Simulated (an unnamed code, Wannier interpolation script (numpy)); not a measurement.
# MnPd: Hall response under strain, part 2 of 2

Aim: follow the Hall conductivities of MnPd as the cell is strained.

unnamed code; PBE, plane waves, spinors with spin–orbit coupling; Wannier interpolation.

So far. Step 4 (Berry-phase sums): On the meshes from coarse to fine the spin Hall component z:xy at 100 K reads 136, 30 and 57 (hbar/e) S/cm. The last step changes it by about 48 %, so the sum is not converged. Step 5 (SCF on spinors, the unnamed code): The run ends ferromagnetic, in the typed pattern.

## 6. Overlaps and projections

Level of this step: PBE plane-wave DFT on spinors with spin-orbit coupling, norm-conserving fully relativistic potentials; Wannier functions (unnamed code).

The Wannier step is made anew for this run.

Trial orbitals: Mn 4s, Mn 4p, Mn 3d, Pd 5s, Pd 5p and Pd 4d (36 spinor functions). The windows are counted from the Fermi energy of the run before: outer to 39.3 eV above it, frozen to 3.0 eV.

The input, input.yaml:

```yaml
crystal:
  lattice:
    - [3.17112341, 0.0, 0.0]
    - [0.0, 3.17112341, 0.0]
    - [0.0, 0.0, 3.17112341]
  atoms:
    - { symbol: Mn, position: [0.0, 0.0, 0.0], spin: 3.5, spin_axis: [0.0, 0.0, 1.0] }
    - { symbol: Pd, position: [0.5, 0.5, 0.5] }
kpoints:
  mp_grid: { grid: [7, 7, 7] }
scf:
  occupations: { method: fermi_dirac, width: 0.05 }
  n_extra_bands: 21
  max_iter: 120
hamiltonian:
  xc: pbe
  pseudopotentials: { kind: nc_fr }
magnetization:
  noncollinear: true
  spin_orbit: true
basis:
  ecutwfc: 1040.0
checkpoint:
  read: ck
  post_process_only: true
output:
  wannier:
    kmesh: [4, 4, 4]
    projections:
      - { species: Mn, l: s, shell: 4 }
      - { species: Mn, l: p, shell: 4 }
      - { species: Mn, l: d, shell: 3 }
      - { species: Pd, l: s, shell: 5 }
      - { species: Pd, l: p, shell: 5 }
      - { species: Pd, l: d, shell: 4 }
    seedname: w
    disentanglement: { window: [8.25, 55.51], frozen_window: [8.25, 19.24] }
```

Command:

```sh
dft run input.yaml --threads 2 --pin off --max-ram 5120MiB --backend cpu --events-out ev --progress --plain --runs-dir out
```

Numbers of over 12 decimals in the logs are rounded to 6 here.

The program printed:

```text
[...]
Mn: the file doesn't list 4p, so it is added from the neutral free atom
Pd: the file doesn't list 5s, so it is added from the neutral free atom
Pd: the file doesn't list 5p, so it is added from the neutral free atom
[...]
Crystal: 2 atoms, lattice volume = 31.889 Å³
Basis set: ecut = 1040 eV, 2469 PW (Γ)
Bands: 54, of which v1, the nominal top of the filled ones, is band 33 counted from 1 (32 counted from 0)
[...]
--- Band table (eV; the first three rows and the last of 40) ---
  k-point 0: bands = [... 29 lower, 14.2438, 15.0411, 15.1165, 15.1812, 17.4411, 17.4413, 18.4246, 18.4597, ... 17 higher]
  k-point 1: bands = [... 29 lower, 14.2975, 14.7435, 14.8820, 15.0003, 17.2842, 17.4732, 18.1031, 18.1765, ... 17 higher]
  k-point 2: bands = [... 29 lower, 14.1206, 14.2703, 14.4630, 14.6794, 16.8969, 17.2970, 17.5519, 17.6281, ... 17 higher]
  k-point 39: bands = [... 29 lower, 14.5306, 14.5431, 15.2394, 15.9389, 15.9719, 18.6332, 18.6347, 20.1156, ... 17 higher]
[key lines of the parts left out:]
Magnetization: |M| = 4.5433 μB,  M = (-0.0000, -0.0000, +4.5433) μB
Free energy (F): -6650.331755 eV
Fermi energy:    16.239585 eV
```

It took 2.3 min on 2 threads of Arm Neoverse V1, shared host; peak memory 1 GiB; 4.5 min of CPU time.

The run warns that some states missed the solver's threshold; the test on the path below shows whether that reached the model.

The run wrote the overlaps, projections and energies for the next step.

## 7. Berry-phase sums

The script again builds its own model from the overlaps and sums it.

The input, berry.in:

```
seed = w
model = projections
fermi_energy = 16.23959
temperature = 100
threads = 2
electrons = 17
moments = 0.000 -0.000 3.785  0.000 0.000 0.367
meshes = 16 16 16  36 36 36  56 56 56
reduce_mesh = true
outer_window = 8.25 55.37
frozen_window = 8.25 19.24
subspace_iterations = 15
spread_steps = 150
start = atomic
l_leaves_out = 2 5  # p shells of the metals
broadening = 0.05
plane = -0.5 -0.5 -0.0  1 0 0  0 1 0
plane_points = 61
node_window = 0.2
node_mesh = 14
tight_binding_limit = true
bands_file = bands.tsv
path = 0 0 0  0 0.5 0  0.5 0.5 0  0 0 0  0.5 0.5 0.5  0 0.5 0
check_window = 1.5
```

Command:

```sh
python berry.py berry.in
```

The program printed:

```text
Wannier interpolation of Berry-phase quantities

 bands 86, functions 36, k-points 64 (4 4 4), neighbours 6
 states in the outer window: 63 to 69; frozen: 20 to 24
 subspace: Omega_I = 24.7610 A^2 after 15 iterations; least singular value of the projections 5.53e-02; spread descent 54 steps; share on the trial orbitals 0.9883
 total spread 40.2390 A^2
   n      centre (A)                     spread (A^2)
   1    0.0001    0.0002   -0.0001     1.4928
   2    0.0004   -0.0003   -0.0001     1.4828
   3    0.0000    0.0000    0.0001     1.7023
   4    0.0000    0.0000    0.0002     1.7969
   5   -0.0001    0.0000    0.0000     1.7029
   6   -0.0004    0.0000    0.0000     1.7969
[...]
sums are averaged over 16 operations of the point group (8 with time reversal)
 Fermi level of the model for 17 electrons at 100 K: 16.1404 eV (-99 meV from the typed one)

 bands on the path within 1.5 eV of the Fermi level: miss against the run's own, r.m.s. 15.5 meV, largest 147 meV (785 levels)
 model ready after 11 s

 anomalous Hall conductivity at the Fermi level (S/cm)
   mesh            T = 0: yz          zx          xy    |  T: yz          zx          xy       seconds   points summed
   16   16   16          0.0         0.0       243.3  |         0.0         0.0       147.0       6.0      4096
   36   36   36          0.0         0.0       182.1  |         0.0         0.0         1.1       7.0      4800
   56   56   56          0.0         0.0       125.6  |         0.0         0.0        93.5      26.0     18432
 mesh 16 16 16: spin Hall z:xy x:yz y:zx     106.0     312.6     238.2; orbital     802.8     720.0     687.9; Nernst   0.000   0.000   1.508
 mesh 36 36 36: spin Hall z:xy x:yz y:zx      17.0     455.7     440.9; orbital     726.1     809.0     811.2; Nernst   0.000   0.000   0.963
 mesh 56 56 56: spin Hall z:xy x:yz y:zx      43.4     662.7     771.1; orbital     691.5     801.9     855.5; Nernst   0.000   0.000   0.360
 without the off-diagonal position elements, mesh 36 36 36, at T:         0.0         0.0         5.0
 largest part removed by the averaging on the shifted mesh 16 16 16 (noise of model and mesh): ahc 28, shc 126, ohc 298

 at the Fermi level, T = 100 K: states below 17.012, density of states 1.220 /eV a cell
 anomalous Nernst conductivity yz zx xy (A/(m K)):     0.000     0.000     0.360
 plasma energies xx yy zz (eV):    6.846    6.846    6.788
 spin moment of the model (muB):    0.000    0.000    4.503
 orbital moment about the atoms (muB):   0.0000   0.0000   0.0408
 spin Hall conductivity ((hbar/e) S/cm); rows current, columns field
   x         0.0        0.0        0.0
             0.0        0.0      662.7
             0.0     -771.1        0.0
   y         0.0        0.0     -662.7
             0.0        0.0        0.0
           771.1        0.0        0.0
   z         0.0       43.4        0.0
           -43.4        0.0        0.0
             0.0        0.0        0.0
 orbital (atom-centred) Hall conductivity ((hbar/e) S/cm); rows current, columns field
   x         0.0        0.0        0.0
             0.0        0.0      801.9
             0.0     -855.5        0.0
   y         0.0        0.0     -801.9
             0.0        0.0        0.0
           855.5        0.0        0.0
   z         0.0      691.5        0.0
          -691.5        0.0        0.0
             0.0        0.0        0.0
[...]
curvature map on 61 x 61 points: largest |Omega| x y z (A^2)        0.0        0.0       21.1

 touching points of neighbouring bands within 0.2 eV: 16 found (5 s; the search isn't exhaustive)
    k (fractional)              lower band  E-EF (eV)  Chern number
  -0.4974  -0.4085   0.0000       18      -0.029 line or unresolved
  -0.4085  -0.4974   0.0000       18      -0.029 line or unresolved
   0.4380  -0.0519   0.0000       18       0.110 line or unresolved
  -0.0519   0.4380   0.0000       18       0.110 line or unresolved
  -0.4997   0.4385   0.0000       16      -0.138 line or unresolved
   0.4385  -0.4997   0.0000       16      -0.138 line or unresolved
   0.0000   0.0000   0.4312       18       0.170 line or unresolved
  -0.0126   0.4321   0.0000       18       0.163 line or unresolved
   0.4321  -0.0126   0.0000       18       0.163 line or unresolved
   0.5000  -0.4998   0.0258       17       0.118 line or unresolved
   0.4692   0.0776   0.3723       17       0.012 line or unresolved
   0.0775   0.4692   0.3723       17       0.012 line or unresolved
   0.4693  -0.0774  -0.3723       17       0.011 line or unresolved
  -0.0774   0.4693  -0.3723       17       0.011 line or unresolved
   0.5000  -0.5000  -0.1327       17       0.101       -1
  -0.1264  -0.1192   0.5000       18      -0.198 line or unresolved

 done after 64 s
```

Run time: 65 s. Hardware: 2 threads; peak memory 0.33 GiB.

Counting electrons on the dense mesh moves the Fermi energy by -99 meV from the typed one; the mesh and smearing of the self-consistent run and the miss of the model all enter. All sums of the script use the moved value.

The model follows the run's bands within 1.5 eV of the Fermi energy to 16 meV r.m.s. and 147 meV at worst, inside the 50 and 400 meV that were set as limits.

On the meshes from coarse to fine the Hall conductivity along the spin axis at 100 K reads 147, 1 and 94 S/cm. The last step changes it by about 99 %, so the sum is not converged.

On the meshes from coarse to fine the spin Hall component z:xy at 100 K reads 106, 17 and 43 (hbar/e) S/cm. The last step changes it by about 61 %, so the sum is not converged.

## 8. The other members

The remaining members follow the same steps, on meshes that follow the cell. Their meshes and the values on the three meshes of the zone sum are listed; a run whose values don't stand shows the reason.

```
                 run  SCF mesh  Wannier mesh  finest sum  net moment (μB)  Hall value where the run is magnetic, else spin Hall, on the three meshes
 axial strain +0.040     7×7×7         5×5×4    55×55×44             4.53                                                           -260, -136, -153
 axial strain +0.020     7×7×7         5×5×4    55×55×44             4.54                                                               445, -28, 11
volume strain +0.030     7×7×7         5×5×5    50×50×50             4.54                                                              249, 68, -323
```

## 9. Trends

```
                 run  Hall conductivity along the spin axis (S/cm)  spin Hall conductivity ((hbar/e) S/cm)  miss along the path near the Fermi energy, r.m.s. (eV)  core-minutes
          unstrained                                           -88                                      57                                                  0.0174            15
volume strain +0.060                                            94                                      43                                                  0.0155           9.3
 axial strain +0.040                                          -153                                      21                                                  0.0167            10
 axial strain +0.020                                            11                                      96                                                  0.0172            10
volume strain +0.030                                          -323                                      91                                                  0.0164            10
```

The runs together. Table of anomalous Hall conductivity by shift of the Fermi energy, zero at the neutral filling:

```
shift of the Fermi energy (eV)  unstrained (S/cm)  volume strain +0.060 (S/cm)  axial strain +0.040 (S/cm)  axial strain +0.020 (S/cm)  volume strain +0.030 (S/cm)
                         -1.50               -490                         -208                        -850                        -672                         -534
                         -1.35               -652                         -633                        -375                        -465                         -518
                         -1.20               -648                         -536                        -837                        -373                         -460
                         -1.05               -835                         -471                        -538                        -452                         -172
                         -0.90               -472                         -240                        -463                        -254                         -339
                         -0.75               -168                         -140                       -18.9                        -182                         -141
                         -0.60               -579                         -100                        -331                        -397                         -169
                         -0.45               -539                        -1241                        -396                        -383                         -793
                         -0.30               4739                        -1755                        -331                        -293                         -409
                         -0.15                 37                         34.9                        -275                        -132                          103
                          0.00              -87.5                         93.5                        -153                        11.3                         -323
                          0.15               -136                        -55.5                        -140                        -127                          351
                          0.30               91.9                         -104                        -134                        -272                        -97.6
                          0.45               -682                         -343                       -74.1                        -238                         -306
                          0.60               -336                         -436                        -330                        -486                         -429
                          0.75               22.2                         -271                        -481                        -380                         96.8
                          0.90               -442                        -3305                        -846                        -769                        -1432
                          1.05               -854                        -1154                        -474                        -977                         -794
                          1.20               25.1                         -735                         513                         488                         -229
                          1.35               -413                          8.6                        23.5                        -234                         -414
                          1.50               -425                         -339                        -456                        -196                         -648
```

## 10. Summary of results

| Item | Value |
| --- | --- |
| Hall conductivity along the spin axis, unstrained | -88 S/cm, in doubt |
| Hall conductivity along the spin axis, volume strain +0.060 | 94 S/cm, in doubt |
| Hall conductivity along the spin axis, axial strain +0.040 | -153 S/cm, in doubt |
| Hall conductivity along the spin axis, axial strain +0.020 | 11 S/cm, in doubt |
| Hall conductivity along the spin axis, volume strain +0.030 | -323 S/cm, in doubt |

**Reading.** The Hall conductivity along the spin axis spans -323 to 94, but some of these values are in doubt, so no trend is shown. Atoms moved with the cell and were not relaxed. In doubt for unstrained: the Hall value (not converged in the mesh; on the coarsest mesh the averaging over the point group removed a part that isn't small against it) and the spin Hall value (not converged in the mesh; on the coarsest mesh the averaging over the point group removed a part that isn't small against it). In doubt for volume strain +0.060: the Hall value (not converged in the mesh) and the spin Hall value (not converged in the mesh; on the coarsest mesh the averaging over the point group removed a part that isn't small against it). In doubt for axial strain +0.040: the Hall value (not converged in the mesh) and the spin Hall value (not converged in the mesh; on the coarsest mesh the averaging over the point group removed a part that isn't small against it). In doubt for axial strain +0.020: the Hall value (not converged in the mesh; on the coarsest mesh the averaging over the point group removed a part that isn't small against it) and the spin Hall value (not converged in the mesh; on the coarsest mesh the averaging over the point group removed a part that isn't small against it). In doubt for volume strain +0.030: the Hall value (not converged in the mesh) and the spin Hall value (on the coarsest mesh the averaging over the point group removed a part that isn't small against it). The net moments of the self-consistent runs, an atom, are 2.27 μB (unstrained), 2.27 μB (volume strain +0.060), 2.27 μB (axial strain +0.040), 2.27 μB (axial strain +0.020) and 2.27 μB (volume strain +0.030). The last mesh step of the sums reaches 391 S/cm, and differences under that aren't resolved. The key l_leaves_out is set in some of the runs alone, so the orbital Hall values in their logs rest on different operators. Some of the Wannier steps also ran the program's own minimisation, which adds to their cost and isn't used in the sums. Axial strain changes the main axis by the stated share at fixed volume. Only the intrinsic part is computed; wherever there are carriers, scattering adds side-jump and skew parts of either sign. The typed magnetic state was kept; it was not shown to be the lowest, and a real sample may order otherwise. The cell comes from a database of computed structures and need not be a phase that has been made.

[Logs and program files are shortened in this print: banners, set-up blocks, solver, clock and traceback lines can be left out without a mark of their own.]

[Logs are printed without paths, hosts, clocks, repeated set-up lines and the standing remarks that a program may print on its own settings, such as how far it seeks lower states.]

[Hosts, paths, dates, database ids (printed as entryN), source tags and the programs' standing remarks are cut or masked in the printed files.]

[Where a cell is said to come from a database of computed structures, the database is the Materials Project.]

[Lattice constants of own cells that a recipe calls measured were typed without a cited source.]
